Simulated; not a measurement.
## Vibrations at H_i in GaN (P6_3mc)

Aim: the vibrational modes that H_i brings to GaN (P6_3mc) at charge −1. Model: a cell of 72 host atoms with 1 H put in, relaxed beforehand.

Main program and level: unnamed code; plane-wave PAW DFT, PBE; finite-displacement force constants among the atoms nearest to a defect, the others at rest; PAW set soft_1.

## 1. Starting point

The cell holds 73 atoms: 36 Ga, 36 N and 1 H. Cell: a = 9.656 Å, b = 9.656 Å, c = 10.487 Å, α = 90.0°, β = 90.0°, γ = 120.0°. It derives from GaN (space group P6_3mc). Nearest the centre at fractional (0.614, 0.562, 0.405): H73 at 0.29 Å, N35 at 0.75 Å, Ga58 at 2.03 Å, Ga34 at 2.03 Å, Ga33 at 2.05 Å, N67 at 2.45 Å, N43 at 2.45 Å, N60 at 2.81 Å. The cell carries charge −1.

Coordinates:

```xyz
73
Lattice="9.6559 0.0000 0.0000 -4.8279 8.3622 0.0000 0.0000 0.0000 10.4871" Properties=species:S:1:pos:R:3 pbc="T T T"
Ga    1.6000    0.9166    2.6074
Ga   -0.0158    1.8521    5.2547
N     1.6120    0.9551    4.5855
N    -0.0039    1.8478    1.9775
Ga    1.5956    0.9296    7.8737
Ga   -0.0053    1.8502   10.4925
N     1.6055    0.9244    9.8370
N    -0.0058    1.8558    7.2204
Ga   -0.0046    3.7062    2.6152
Ga   -1.6105    4.6504    5.2500
N    -0.0218    3.7003    4.5930
N    -1.6105    4.6406    1.9795
Ga   -0.0181    3.7066    7.8867
Ga   -1.6105    4.6443   10.4962
N    -0.0101    3.7065    9.8459
N    -1.6105    4.6487    7.2187
Ga   -1.6105    6.4973    2.6234
Ga   -3.2161    7.4371    5.2478
N    -1.6105    6.5096    4.5966
N    -3.2205    7.4230    1.9745
Ga   -1.6105    6.5066    7.8724
Ga   -3.2177    7.4276   10.4883
N    -1.6105    6.4999    9.8417
N    -3.2172    7.4400    7.2165
Ga    4.8349    0.9166    2.6075
Ga    3.2174    1.7445    5.2871
N     4.8229    0.9552    4.5855
N     3.2174    1.8211    1.9537
Ga    4.8393    0.9296    7.8737
Ga    3.2174    1.8436   10.4620
N     4.8293    0.9244    9.8370
N     3.2174    1.8765    7.2111
Ga    3.2175    3.6741    2.4725
Ga    1.4889    4.6674    5.3126
N     3.2175    3.9823    4.4826
N     1.5993    4.6338    1.9534
Ga    3.2175    3.7292    7.8756
Ga    1.5953    4.6452   10.4695
N     3.2174    3.7132    9.8418
N     1.5953    4.6435    7.2471
Ga    1.6014    6.4935    2.6167
Ga   -0.0049    7.4371    5.2478
N     1.5920    6.5021    4.6049
N    -0.0005    7.4230    1.9745
Ga    1.6042    6.5149    7.8780
Ga   -0.0033    7.4276   10.4883
N     1.6065    6.5039    9.8414
N    -0.0038    7.4400    7.2165
Ga    8.0454    0.9146    2.6250
Ga    6.4507    1.8521    5.2547
N     8.0453    0.9132    4.5975
N     6.4388    1.8478    1.9775
Ga    8.0454    0.9217    7.8764
Ga    6.4402    1.8502   10.4925
N     8.0454    0.9195    9.8449
N     6.4407    1.8558    7.2204
Ga    6.4396    3.7062    2.6152
Ga    4.9459    4.6675    5.3125
N     6.4567    3.7003    4.5930
N     4.8357    4.6338    1.9534
Ga    6.4530    3.7066    7.8867
Ga    4.8396    4.6452   10.4695
N     6.4450    3.7065    9.8459
N     4.8396    4.6435    7.2471
Ga    4.8335    6.4935    2.6167
Ga    3.2174    7.4298    5.2598
N     4.8429    6.5021    4.6049
N     3.2175    7.4172    1.9829
Ga    4.8307    6.5149    7.8780
Ga    3.2174    7.4260   10.4953
N     4.8284    6.5039    9.8414
N     3.2174    7.4265    7.2238
H     3.2172    4.9646    4.1474
```

The cell's shortest repeat is 9.7 Å.

## 2. Vibrational modes, charge −1

Forces under small displacements give the force constants. A mode that lives on the defect needs only the atoms around it, at up to six displacements each.

The 5 atoms nearest to the defect's light atom are displaced in turn, the others stay at rest.

File phon.qm1/input.yaml:

```yaml
crystal:
  lattice:
    - [9.65586404, 0.0, 0.0]
    - [-4.82793202, 8.36222355, 0.0]
    - [0.0, 0.0, 10.487068]
  atoms:
    - { symbol: Ga, position: [0.22050358085, 0.10961230421, 0.2486346543] }
    - { symbol: Ga, position: [0.10910067868, 0.22147829854, 0.50106615892] }
    - { symbol: "N", position: [0.22405374953, 0.11421982259, 0.43724981664] }
    - { symbol: "N", position: [0.11008196787, 0.22097284822, 0.18856720515] }
    - { symbol: Ga, position: [0.22082375319, 0.11116202757, 0.75080530099] }
    - { symbol: Ga, position: [0.11007949573, 0.22125907834, 1.00051630432] }
    - { symbol: "N", position: [0.22154999699, 0.11054930051, 0.93801052497] }
    - { symbol: "N", position: [0.11036010801, 0.22193045129, 0.68850420975] }
    - { symbol: Ga, position: [0.22112267919, 0.44320413624, 0.24937049055] }
    - { symbol: Ga, position: [0.11126973741, 0.55611549804, 0.50061338478] }
    - { symbol: "N", position: [0.21899168696, 0.44249767565, 0.43796625026] }
    - { symbol: "N", position: [0.11068809287, 0.55494903781, 0.18875387081] }
    - { symbol: Ga, position: [0.21975083495, 0.44325240576, 0.75203906979] }
    - { symbol: Ga, position: [0.1109098438, 0.55539646492, 1.0008748643] }
    - { symbol: "N", position: [0.22058050981, 0.44324725213, 0.93886031289] }
    - { symbol: "N", position: [0.11117015214, 0.55591652778, 0.688345002] }
    - { symbol: Ga, position: [0.22170195724, 0.77697872575, 0.25015585476] }
    - { symbol: Ga, position: [0.11161060834, 0.88936841467, 0.50040612541] }
    - { symbol: "N", position: [0.22243720803, 0.77845213902, 0.43831186612] }
    - { symbol: "N", position: [0.11031772125, 0.88768504568, 0.18827667248] }
    - { symbol: Ga, position: [0.22226070112, 0.77809896257, 0.75068065557] }
    - { symbol: Ga, position: [0.11087995281, 0.88823439905, 1.00011370986] }
    - { symbol: "N", position: [0.22185626056, 0.77728972224, 0.93846183083] }
    - { symbol: "N", position: [0.11166772523, 0.88971437745, 0.68812963385] }
    - { symbol: Ga, position: [0.55553182583, 0.10961373782, 0.24863480265] }
    - { symbol: Ga, position: [0.43751504998, 0.20861469187, 0.50415495745] }
    - { symbol: "N", position: [0.55658544442, 0.11422250537, 0.43725053451] }
    - { symbol: "N", position: [0.44210162577, 0.21778104103, 0.18629522425] }
    - { symbol: Ga, position: [0.5567598545, 0.11116326858, 0.75080505205] }
    - { symbol: Ga, position: [0.4434438777, 0.22046643631, 0.99760487234] }
    - { symbol: "N", position: [0.55542129024, 0.11054998849, 0.9380105041] }
    - { symbol: "N", position: [0.44541385482, 0.22440724546, 0.68762038084] }
    - { symbol: Ga, position: [0.55289694607, 0.43936566072, 0.23576367553] }
    - { symbol: Ga, position: [0.43327201939, 0.55815524198, 0.50658344147] }
    - { symbol: "N", position: [0.57132888151, 0.47622644234, 0.42744136901] }
    - { symbol: "N", position: [0.44269516675, 0.55413517454, 0.18626362581] }
    - { symbol: Ga, position: [0.55618951098, 0.44595347817, 0.75097895605] }
    - { symbol: Ga, position: [0.44296027286, 0.55549632145, 0.9983281098] }
    - { symbol: "N", position: [0.55523665024, 0.44404956792, 0.93847173554] }
    - { symbol: "N", position: [0.44285758497, 0.555293415, 0.69105448071] }
    - { symbol: Ga, position: [0.55411391966, 0.77652727682, 0.24951994663] }
    - { symbol: Ga, position: [0.4441799263, 0.88937102771, 0.50040544976] }
    - { symbol: "N", position: [0.55365289903, 0.77755505177, 0.43910443184] }
    - { symbol: "N", position: [0.44379256196, 0.88768607556, 0.18827715097] }
    - { symbol: Ga, position: [0.555682067, 0.77908477085, 0.75120823619] }
    - { symbol: Ga, position: [0.44377708939, 0.88823544025, 1.00011388417] }
    - { symbol: "N", position: [0.55526022106, 0.77777062155, 0.9384367155] }
    - { symbol: "N", position: [0.44446922666, 0.88971535804, 0.68812928682] }
    - { symbol: Ga, position: [0.88789767655, 0.10937168878, 0.25031089187] }
    - { symbol: Ga, position: [0.77879793176, 0.22148428198, 0.50106600852] }
    - { symbol: "N", position: [0.88780839784, 0.10920124367, 0.43839566586] }
    - { symbol: "N", position: [0.77731380378, 0.22097259219, 0.188567414] }
    - { symbol: Ga, position: [0.88831807256, 0.11021661826, 0.75105873208] }
    - { symbol: Ga, position: [0.77760149158, 0.22125995999, 1.00051664826] }
    - { symbol: "N", position: [0.88819121518, 0.1099612354, 0.93876759857] }
    - { symbol: "N", position: [0.7779917339, 0.22193221787, 0.68850400223] }
    - { symbol: Ga, position: [0.88850875606, 0.4432038536, 0.24937197944] }
    - { symbol: Ga, position: [0.79130165668, 0.55815980112, 0.50657790645] }
    - { symbol: "N", position: [0.88993141886, 0.44250272546, 0.43796748814] }
    - { symbol: "N", position: [0.77786701664, 0.55413451327, 0.18626361763] }
    - { symbol: Ga, position: [0.88992468287, 0.44325473797, 0.75203825523] }
    - { symbol: Ga, position: [0.77895967403, 0.5554962761, 0.99832861036] }
    - { symbol: "N", position: [0.88909072084, 0.44324779487, 0.93885995255] }
    - { symbol: "N", position: [0.77885925284, 0.5552948445, 0.69105226448] }
    - { symbol: Ga, position: [0.88883787786, 0.77652683202, 0.24951997215] }
    - { symbol: Ga, position: [0.77745811548, 0.88849756227, 0.50155110726] }
    - { symbol: "N", position: [0.89032553438, 0.7775594746, 0.43910454623] }
    - { symbol: "N", position: [0.77670599389, 0.88698730067, 0.18908076583] }
    - { symbol: Ga, position: [0.88982410155, 0.77908437941, 0.75120802509] }
    - { symbol: Ga, position: [0.77722947003, 0.8880363111, 1.00078301033] }
    - { symbol: "N", position: [0.88893212155, 0.77777025962, 0.9384363484] }
    - { symbol: "N", position: [0.77726401284, 0.88810666709, 0.68883197948] }
    - { symbol: H, position: [0.63003781197, 0.59369354421, 0.39547809986] }
  host:
    repeats: [3, 3, 2]
    atoms:
      - { symbol: Ga, position: [0.66666667, 0.33333333, 0.49913687] }
      - { symbol: Ga, position: [0.33333333, 0.66666667, 0.99913687] }
      - { symbol: "N", position: [0.66666667, 0.33333333, 0.87586313] }
      - { symbol: "N", position: [0.33333333, 0.66666667, 0.37586313] }
total_charge: -1
basis:
  ecutwfc: 420
  xc_grid: 2
hamiltonian:
  xc: pbe
  pseudopotentials: { kind: paw, paw: { folder: soft_1 } }
kpoints:
  mp_grid: { grid: [1, 1, 1] }
scf:
  occupations: { method: fermi_dirac, width: 0.01 }
  max_iter: 80
output: {}
checkpoint:
  read: "../qm1.relax_smeared.run"
  write: "../phon.qm1.run"
  compress: false
  write_wavefunctions: false
  write_every: 100000
phonons:
  supercell: [1, 1, 1]
  displaced_sites: [32, 33, 34, 57, 72]
```

Command:

```console
$ dft run input.yaml --threads 4 --pin off --max-ram 11304MiB --backend cpu --events-out ev --progress --plain --runs-dir out
```

Numbers of over 12 decimals in the logs are rounded to 6 here.

Log:

```text
[... repeated set-up lines and file paths are left out, and long positions are rounded to six places ...]
Engine: dft, aarch64-unknown-linux-gnu
Pseudopotentials: kind: paw
Pseudopotential: Ga, paw, valence charge 13, recommended cutoff 420 eV (normal), soft_1/Ga.paw
Pseudopotential: N, paw, valence charge 5, recommended cutoff 420 eV (normal), soft_1/N.paw
Pseudopotential: H, paw, valence charge 1, recommended cutoff 420 eV (normal), soft_1/H.paw
Functional definition: PBE
  parameter kappa = 0.804
  parameter beta = 0.066725
  exchange = pbe_x(kappa = kappa, mu = beta*pi^2/3)
  correlation = pbe_c(beta = beta)
Crystal: 73 atoms, lattice volume = 846.773 Å³
Basis set: ecut = 420 eV, 16529 PW (Γ), exchange–correlation on 144×144×144 points (8 copies of the dense FFT grid, shifted against one another)
Bands: 398, of which v1, the nominal top of the filled ones, is band 325 counted from 1 (324 counted from 0)
Symmetry: 1 space group operations
k-points: 1
Non-local potential: Ga, projectors of the file, l = 0: 2, l = 1: 2, l = 2: 3, l = 3: 1
Non-local potential: N, projectors of the file, l = 0: 2, l = 1: 2, l = 2: 1
Non-local potential: H, projectors of the file, l = 0: 2, l = 1: 1
PAW form: soft (Blöchl's): semilocal exchange-correlation on the pseudo side does not see the compensation charge
PAW one-centre angular grid: Ga, 590 points (default); XC on 64 Gauss nodes
PAW one-centre angular grid: N, 110 points (default); XC on 64 Gauss nodes
PAW one-centre angular grid: H, 110 points (default); XC on 64 Gauss nodes
Initial density: read from a saved state, or passed on in memory by an earlier SCF of this step, an earlier step, the calling program or the single point that the run made first
Initial wavefunctions: those read from a saved state, or passed on in memory by an earlier step or the calling program
Functional: x = pbe(κ = 0.804, μ = 0.219515), c = pbe(β = 0.066725)
iter 1 solved again at ethr=1.29e-11 eV; its pass at ethr=3.10e-3 eV (dr2=8.37e-8 eV) is discarded
SCF iter   1: F=—  HF=-150043.155013 eV  |F-HF|=—  |Δ(HF+E_count)|=         —  Δρ=3.16e-6  dr2=8.38e-8  ethr=1.29e-11  ⟨swp⟩=1.0  Hψ=1105  notcnv=0
preconditioner: auto → Resta (q_TF=auto, 2.611 Å⁻¹)  ε∞=5.0  [insulator: Δε(μ)=1.791 eV  Ē_g=16.356 eV  σ=0.010 eV  W_gap=1.00  n_scr=242 (ndim 8)  ℏωp=32.5 eV  f_vac=0.010  D(μ)=0.00/eV (n_scr^D=0)  ε∞_Penn≈5.0]
SCF iter   2: F=—  HF=-150043.155013 eV  |F-HF|=—  |Δ(HF+E_count)|=   1.05e-9  Δρ=1.89e-6  dr2=3.02e-8  ethr=1.29e-11  ⟨swp⟩=2.0  Hψ=399  notcnv=0
SCF iter   3: F=—  HF=-150043.155013 eV  |F-HF|=—  |Δ(HF+E_count)|=   1.95e-9  Δρ=8.11e-7  dr2=6.22e-9  ethr=4.65e-12  ⟨swp⟩=2.0  Hψ=723  notcnv=0
SCF iter   4: F=—  HF=-150043.155013 eV  |F-HF|=—  |Δ(HF+E_count)|=   1.25e-9  Δρ=2.10e-7  dr2=3.47e-10  ethr=1.00e-12  ⟨swp⟩=2.0  Hψ=723  notcnv=0
SCF iter   5: F=—  HF=-150043.155013 eV  |F-HF|=—  |Δ(HF+E_count)|=  1.46e-10  Δρ=9.58e-8  dr2=7.14e-11  ethr=1.00e-12  ⟨swp⟩=4.0  Hψ=1377  notcnv=0
SCF iter   6: F=-150043.155013 eV  HF=-150043.155013 eV  |F-HF|=1.16e-10  |Δ(HF+E_count)|=  8.73e-11  Δρ=2.66e-8  dr2=6.53e-12  ethr=1.00e-12  ⟨swp⟩=4.0  Hψ=1373  notcnv=0
SCF 1 converged in 6 iterations: F = -150043.155013 eV  dr2 = 6.53e-12
[...]
SCF 2 converged in 9 iterations: F = -150043.154961 eV  dr2 = 2.56e-12
[...]
SCF 3 converged in 5 iterations: F = -150043.154959 eV  dr2 = 3.30e-12
[...]
SCF 4 converged in 9 iterations: F = -150043.154965 eV  dr2 = 2.60e-12
[...]
SCF 5 converged in 5 iterations: F = -150043.154965 eV  dr2 = 3.24e-12
[...]
SCF 6 converged in 9 iterations: F = -150043.154954 eV  dr2 = 3.35e-12
[...]
SCF 7 converged in 5 iterations: F = -150043.154955 eV  dr2 = 3.38e-12
[...]
SCF 8 converged in 9 iterations: F = -150043.154958 eV  dr2 = 2.90e-12
[...]
SCF 9 converged in 5 iterations: F = -150043.154958 eV  dr2 = 3.26e-12
[...]
SCF 10 converged in 9 iterations: F = -150043.154946 eV  dr2 = 2.93e-12
[...]
SCF 11 converged in 5 iterations: F = -150043.154950 eV  dr2 = 3.23e-12
[...]
SCF 12 converged in 9 iterations: F = -150043.154970 eV  dr2 = 2.52e-12
[...]
SCF 13 converged in 5 iterations: F = -150043.154972 eV  dr2 = 3.43e-12
[...]
SCF 14 converged in 9 iterations: F = -150043.154976 eV  dr2 = 1.34e-12
[...]
SCF 27 converged in 5 iterations: F = -150043.154960 eV  dr2 = 3.21e-12
[...]
SCF 28 converged in 9 iterations: F = -150043.154965 eV  dr2 = 2.59e-12
[...]
SCF 29 converged in 5 iterations: F = -150043.154965 eV  dr2 = 3.18e-12
[...]
SCF 30 converged in 9 iterations: F = -150043.154954 eV  dr2 = 3.34e-12
[...]
SCF 31 converged in 5 iterations: F = -150043.154954 eV  dr2 = 3.35e-12
SCF converged after 6 iterations
Free energy (F): -150043.155013 eV
Harris-Foulkes:  -150043.155013 eV  (|F-HF|=1.16e-10)
Internal energy: -150043.155013 eV  (E = F + TS)
E sigma→0 (E₀):  -150043.155013 eV
Fermi energy:    11.851006 eV
--- Per-component energies (eV) ---
  E_band       = -401.111189
  E_kinetic    = 8689.381017
  E_local      = -51862.164070  (includes V_loc(G=0)·N_el)
  E_nonlocal   = -1968.259555
  E_hartree    = 32583.129819
  E_xc         = -4417.582353
  E_vxc        = -4731.653346  (∫ρ·V_xc dr)
  E_paw        = -76482.781150  (= ΣΔE_a)
  E_vpaw       = -15694.702231  (= ΣTr[D̂ρ^β])
  E_aug_tail   = 0.027497  (compensation charges beyond the density's cutoff)
  E_ewald      = -56584.906217
  E_smearing   = -0.000000  (= −TS)
  E_closure    = 0.000000  (closes the sum)
  E_deformation_potential = -17.533177  (in the stress; not in F)
  Σ components = -150043.155013   (vs F -150043.155013, Δ=0.00e0)
--- Forces (eV/Å), atoms counted from 1 ---
  atom   1  Ga    -0.00015536    -0.00049838     0.00013128
  atom   2  Ga     0.00004448     0.00014442    -0.00003832
  [... 30 atoms left out ...]
  atom  33  Ga     0.00001833    -0.00090373    -0.00038119
  atom  34  Ga     0.00031833     0.00006472    -0.00015768
  atom  35  N     -0.00050064     0.00133818     0.00090786
  atom  36  N     -0.00015503    -0.00006762    -0.00007143
  [... 6 atoms left out ...]
  atom  43  N     -0.00020557    -0.00000023     0.00029518
  [... 14 atoms left out ...]
  atom  58  Ga    -0.00002555     0.00000099    -0.00002778
  [... 1 atom left out ...]
  atom  60  N      0.00015692     0.00001969    -0.00012199
  [... 5 atoms left out ...]
  atom  66  Ga     0.00007924     0.00018360     0.00072510
  atom  67  N      0.00011378     0.00006602     0.00013390
  [... 5 atoms left out ...]
  atom  73  H      0.00027029    -0.00054781     0.00036403
  max |Σ_I F_I| component: 4.06e-6 eV/Å
--- Band table (eV) ---
  k-point 0: bands = ["-7.0571", "-6.3589", "-5.9409", "-5.9354", [... 390 left out ...] "18.0526", "18.0917", "18.1321", "18.2245"]
--- Phonons: 30 displaced members + reference (amplitude 0.0025 Å, Σ member SCF iterations 208) ---
  symmetry images taken by strict's conditions (phonons.symmetry_images: auto; settled by no image being taken that strict refuses)
  force constants formed among 5 of 73 sites (Ga 32, Ga 33, N 34, Ga 57, H 72); the other 68 at rest. The modes move the named sites alone.
  the frequencies, the zero-point energy and the sums are of the block with the acoustic sum rule laid on its rows. Row sums over every site: 6.8e-4 eV/Å² at the most
  transpose residual: 4.1e-4 eV/Å²
  largest component of a force at the reference: 1.3e-3 eV/Å on a named site, 1.2e-3 eV/Å on a site at rest
  frequencies among the named sites at Γ of the cell (cm⁻¹): 173.99 176.93 222.61 241.55 243.10 257.46 263.92 268.82 273.32 312.75 475.59 480.42 892.22 930.22 3139.91
  unstable modes among the named sites: 0
  frequencies as built, with no sum rule (cm⁻¹): 174.00 176.93 222.60 241.55 243.10 257.46 263.93 268.82 273.32 312.74 475.60 480.42 892.23 930.33 3139.91
  zero-point energy: 0.517808 eV/cell   skipped modes (ω ≤ 0): 0
  not written: the harmonic force-constant file, the file of eigenvectors (these modes' are written with the force constants), the density of states and the dispersion, which are of every site
```

It took 4.2 min on 4 threads of Arm Neoverse V2, shared host; peak memory 1.4 GiB.

In the SCF lines HF is the Harris–Foulkes energy and dr2 the Hartree energy of the density residual, in eV; the loop may stop once dr2 is under the threshold and the program's other checks hold. Hψ counts applications of the Hamiltonian.

Frequencies (cm⁻¹): 174, 177, 223, 242, 243, 257, 264, 269, 273, 313, 476, 480, 892, 930, 3140.

The highest modes, neighbours within 0.3 cm⁻¹ together, with the atoms that hold the largest share of the mass-weighted motion:

| mode (cm⁻¹) | modes | mostly on | share |
| --- | --- | --- | --- |
| 3140 | 1 | H73 | 0.93 |
| 930 | 1 | H73 | 0.98 |
| 892 | 1 | H73 | 0.97 |
| 480 | 1 | N35 | 0.95 |
| 476 | 1 | N35 | 0.94 |
| 313 | 1 | 3 Ga atoms | 0.72 |
| 273 | 1 | 2 Ga atoms | 0.98 |
| 269 | 1 | 3 Ga atoms | 0.99 |
| 264 | 1 | 3 Ga atoms | 0.97 |
| 257 | 1 | Ga33 | 0.87 |
| 243 | 1 | 2 Ga atoms | 0.97 |
| 242 | 1 | 3 Ga atoms | 0.99 |

Displacements in the mode at 3140 cm⁻¹, the longest set to 1:

| atom | x | y | z |
| --- | --- | --- | --- |
| H73 | 0.00 | 0.95 | -0.32 |
| N35 | 0.00 | -0.07 | 0.02 |

The same force constants with one atom's mass changed (harmonic; one of equivalent atoms and modes; a selection: the three modes with most weight on each atom were tried, and rows pass where the shift fits the atom's share). 0.113 u is the muon, whose zero-point motion makes the harmonic value poor.

| atom | mass (u) | new mass (u) | mode (cm⁻¹) | with the new mass (cm⁻¹) | old over new |
| --- | --- | --- | --- | --- | --- |
| H73 | 1.008 | 0.113 | 3140 | 9088 | 0.345 |
| H73 | 1.008 | 0.113 | 930 | 2748 | 0.338 |
| H73 | 1.008 | 0.113 | 892 | 2627 | 0.340 |
| H73 | 1.008 | 2.014 | 3140 | 2293 | 1.370 |
| H73 | 1.008 | 2.014 | 930 | 666 | 1.397 |
| H73 | 1.008 | 2.014 | 892 | 642 | 1.390 |
| H73 | 1.008 | 3.016 | 3140 | 1930 | 1.626 |
| H73 | 1.008 | 3.016 | 930 | 552 | 1.684 |
| H73 | 1.008 | 3.016 | 892 | 538 | 1.658 |
| N35 | 14.007 | 15.000 | 480 | 465 | 1.033 |
| N35 | 14.007 | 15.000 | 476 | 460 | 1.033 |
| N35 | 14.007 | 15.000 | 223 | 218 | 1.023 |

## 3. What came out

| Quantity | Value |
| --- | --- |
| atoms displaced | 5 |
| highest modes | 3140, 930, 892, 480 cm⁻¹ |
| highest mode lies on | H73, share 0.93 |

In words: The highest mode among the displaced atoms lies at 3140 cm⁻¹, with a share of 0.93 on H73. More than 3 % above the host's highest zone-centre mode (695 cm⁻¹, from a linear-response run of the host's unit cell, which may be at another functional or a lower cutoff, so it is good to some per cent) lie 3140 cm⁻¹ (H73), 930 cm⁻¹ (H73), 892 cm⁻¹ (H73). A mode above the host's spectrum can't spread into the crystal, and holding atoms can only lower the highest mode, so that one is local unless the host has higher modes off the zone centre. In the relaxed cell the nearest neighbours of H73 are N35 at 1.04 Å, Ga34 at 2.11 Å and Ga58 at 2.11 Å. Whether the electrons beyond those of H⁺ bind to the hydrogen or fill the cell's lowest conduction state wasn't tested here; in the second case these are the modes of H⁺ beside free electrons. Deuterium moves the 3140 cm⁻¹ mode to 2293 cm⁻¹, a ratio of 1.370 against √2 = 1.414 for a hydrogen on a fixed wall. These values are harmonic: anharmonicity lowers a free stretch of hydrogen by some per cent, and for hydrogen in a short hydrogen bond or a bridge it is much larger. Limits: harmonic modes at zero temperature, the far atoms held, one cell of 73 atoms sampled at the zone centre, and PBE's own bond lengths, which move frequencies by a few per cent.

[Logs are printed without paths, hosts, clocks, repeated set-up lines and the standing remarks that a program may print on its own settings, such as how far it seeks lower states.]

[Hosts, paths, dates, database ids (printed as entryN), source tags and the programs' standing remarks are cut or masked in the printed files.]

[For some hosts the program warned that the k-mesh of the response run may be too coarse for force constants and the static dielectric constant; such warnings are not shown here.]
